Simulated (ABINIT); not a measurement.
**AlN (P6_3/mmc): G0W0 in ABINIT against the bands in the self-energy**

Wanted: the cheapest bands in the self-energy that holds the gap of AlN (P6_3/mmc).

Program: ABINIT 10.8.3. Level of theory: LDA and many-body steps on it, plane waves. Results are calculated unless marked as measured.

Most raw output is cut from this account.

## 1. The starting structure

Symmetry: P6_3/mmc, No. 194, hexagonal system. The conventional cell has a = 3.312 Å, b = 3.312 Å, c = 4.188 Å, α = 90.00°, β = 90.00°, γ = 120.00°. Nearest to Al lie 5 N at 1.91 to 2.09 Å. Nearest to N lie 5 Al at 1.91 to 2.09 Å. Farther neighbours and most contacts between anions are not listed.

The cell and positions are those that the Materials Project relaxed with its own functionals (PBE, PBE+U or r2SCAN), kept fixed. This is not the form that AlN usually takes at ambient conditions.

## 2. Screening, 3×3×2 mesh, 72 bands, screening to 176.9 eV

This step: ABINIT 10.8.3; RPA screening on LDA, plane waves, norm-conserving pseudopotentials.

The RPA dielectric matrix is built and inverted for each q.

run.abi

```
acell 3*1.0 Angstrom
rprim 
  3.312115741816 -0.000000000004 0.000000000000
  -1.656057870905 2.868376372688 0.000000000000
  0.000000000000 0.000000000000 4.187563000000
ntypat 2
znucl 13 7
natom 4
typat 1 1 2 2
xred 
  0.333333333333 0.666666666667 0.750000000000
  0.666666666667 0.333333333333 0.250000000000
  0.333333333333 0.666666666667 0.250000000000
  0.666666666667 0.333333333333 0.750000000000
pp_dirpath "pseudos"
pseudos "Al.upf, N.upf"
ecut 36
ngkpt 3 3 2
nshiftk 1
shiftk 0 0 0
kptopt 1
chksymbreak 0
istwfk *1
occopt 1
irdwfk 1
optdriver 3
nband 72
ecuteps 6.5
inclvkb 2
awtr 1
symchi 1
indata_prefix "in"
outdata_prefix "out"
tmpdata_prefix "tmp"
```

On the command line:

```bash
$ OMP_NUM_THREADS=1 mpirun -n 4 abinit run.abi > log
```

It took 4.4 s on 4 MPI ranks of Arm Neoverse V2, shared host; peak memory 0.5 GiB.

This step gave:

- ε∞ with local fields, on this mesh, along the program's q direction: 4.813
- the same without local fields: 5.291
- plasma frequency: 23.55 eV
- plane waves in the screening matrix: 225

Local fields lower ε∞ by 9 %. On a Γ-centred mesh this coarse the value itself is usually too large, while a short band sum pulls it down.

## 3. 16 bands

This step: G0W0 on LDA, plane waves, norm-conserving pseudopotentials.

Edit run.abi of step 2 so:

```diff
@@ -25,8 +25,15 @@
 irdwfk 1
-optdriver 3
-nband 72
+optdriver 4
+nband 16
+gwcalctyp 0
+ecutsigx 36
+symsigma 1
+nkptgw 1
+kptgw 
+  0.0000000000 0.0000000000 0.0000000000
+bdgw 
+  6 10
 ecuteps 6.5
-inclvkb 2
-awtr 1
-symchi 1
+irdscr 1
+ppmodel 1
 indata_prefix "in"
```

The job ended after 2.1 s (4 MPI ranks; peak memory 0.12 GiB; 8.2 s of CPU time).

Numbers from this step:

* G0W0 gap on the points computed: 4.299 eV
* starting gap on the mesh: 3.298 eV
* k of the valence top: 0, 0, 0
* k of the conduction bottom: 0, 0, 0
* Z at the valence top: 0.807
* Z at the conduction bottom: 0.83
* least direct G0W0 gap on the computed points: 4.299 eV

## 4. 24 bands

The self-energy is evaluated for the states that the input lists, and the levels follow from it, in one-shot runs by the linearised quasiparticle equation.

Edit run.abi of step 3 so:

```diff
@@ -26,3 +26,3 @@
 optdriver 4
-nband 16
+nband 24
 gwcalctyp 0
```

Elapsed: 2.3 s, on 4 MPI ranks; peak memory 0.12 GiB; 8.7 s of CPU time.

This step gave:

```
G0W0 gap on the points computed              : 4.333 eV
starting gap on the mesh                     : 3.298 eV
k of the valence top                         : 0, 0, 0
k of the conduction bottom                   : 0, 0, 0
Z at the valence top                         : 0.801
Z at the conduction bottom                   : 0.824
least direct G0W0 gap on the computed points : 4.333 eV
```

The gap on the mesh goes from 3.30 eV to 4.33 eV, a correction of +1.04 eV.

## 5. 45 bands

Edit run.abi of step 4 so:

```diff
@@ -26,3 +26,3 @@
 optdriver 4
-nband 24
+nband 45
 gwcalctyp 0
```

The job ended after 2.6 s (4 MPI ranks; peak memory 0.13 GiB; 10 s of CPU time).

Numbers from this step:

```
G0W0 gap on the points computed              : 4.425 eV
starting gap on the mesh                     : 3.298 eV
k of the valence top                         : 0, 0, 0
k of the conduction bottom                   : 0, 0, 0
least direct G0W0 gap on the computed points : 4.425 eV
```

Against the run before, the gap moves by +0.092 eV.

## 6. 72 bands

Edit run.abi of step 5 so:

```diff
@@ -26,3 +26,3 @@
 optdriver 4
-nband 45
+nband 72
 gwcalctyp 0
```

Elapsed: 3 s, on 4 MPI ranks; peak memory 0.13 GiB.

Numbers from this step:

* G0W0 gap on the points computed: 4.519 eV
* starting gap on the mesh: 3.298 eV
* k of the valence top: 0, 0, 0
* k of the conduction bottom: 0, 0, 0
* least direct G0W0 gap on the computed points: 4.519 eV

Against the run before, the gap moves by +0.094 eV.

## 7. The runs together

Times are wall times on 4 MPI ranks of Arm Neoverse V2, shared host, good to a factor of about two. A run's time includes the screening step that it read.

| run | mesh | bands | screening cutoff (eV) | DFT gap (eV) | gap on the mesh (eV) | direct (eV) | ε∞ used | time |
| --- | --- | --- | --- | --- | --- | --- | --- | --- |
| 16 bands | 3×3×2 | 16 | 176.9 | 3.298 | 4.299 | 4.299 | 4.81 | 6.5 s |
| 24 bands | 3×3×2 | 24 | 176.9 | 3.298 | 4.333 | 4.333 | 4.81 | 6.7 s |
| 45 bands | 3×3×2 | 45 | 176.9 | 3.298 | 4.425 | 4.425 | 4.81 | 7 s |
| 72 bands | 3×3×2 | 72 | 176.9 | 3.298 | 4.519 | 4.519 | 4.81 | 7.4 s |

## 8. Results

* 16 bands: 4.299 eV
* 24 bands: 4.333 eV
* 45 bands: 4.425 eV
* 72 bands: 4.519 eV
* known limits: not at the basis limit; coarse k mesh

What this shows: The setting moved: bands in the self-energy. From 16 bands to 72 bands the gap moves by +0.22 eV. The last step still moves it by +0.094 eV. Bands and screening cutoff are coupled, so a series along one setting does not show full convergence. Bands and cutoff are finite, so the gap is not at the basis limit. The miss can reach some tenths of an eV and take either sign; the mesh is an error of its own. In the G0W0 runs levels were corrected at 1 k point alone, so a gap called «on the mesh» is the least over those, and an edge elsewhere would be missed. The 3×3×2 mesh is coarse for this cell, which bears on the long-range parts of exchange and screening.

[Paths, hosts, dates, memory and timing lines, banners, echoed tables and standing remarks are left out of the program output.]

[Logs are printed without paths, hosts, clocks, repeated set-up lines and the standing remarks that a program may print on its own settings, such as how far it seeks lower states.]

[Runs of the session that timed out or met a known fault of the program may be left out.]

[Hosts, paths, dates, database ids (printed as entryN), source tags and the programs' standing remarks are cut or masked in the printed files.]

[G0W0 gaps are taken among the corrected bands and points alone; a level outside them can change the order at an edge.]

[Where the unnamed code stands beside ABINIT at settings called matched, ABINIT's density can come from a denser mesh and the files from another edition; pairs whose starting gaps differed by over 0.03 eV were left out, so agreement reads better than it is.]
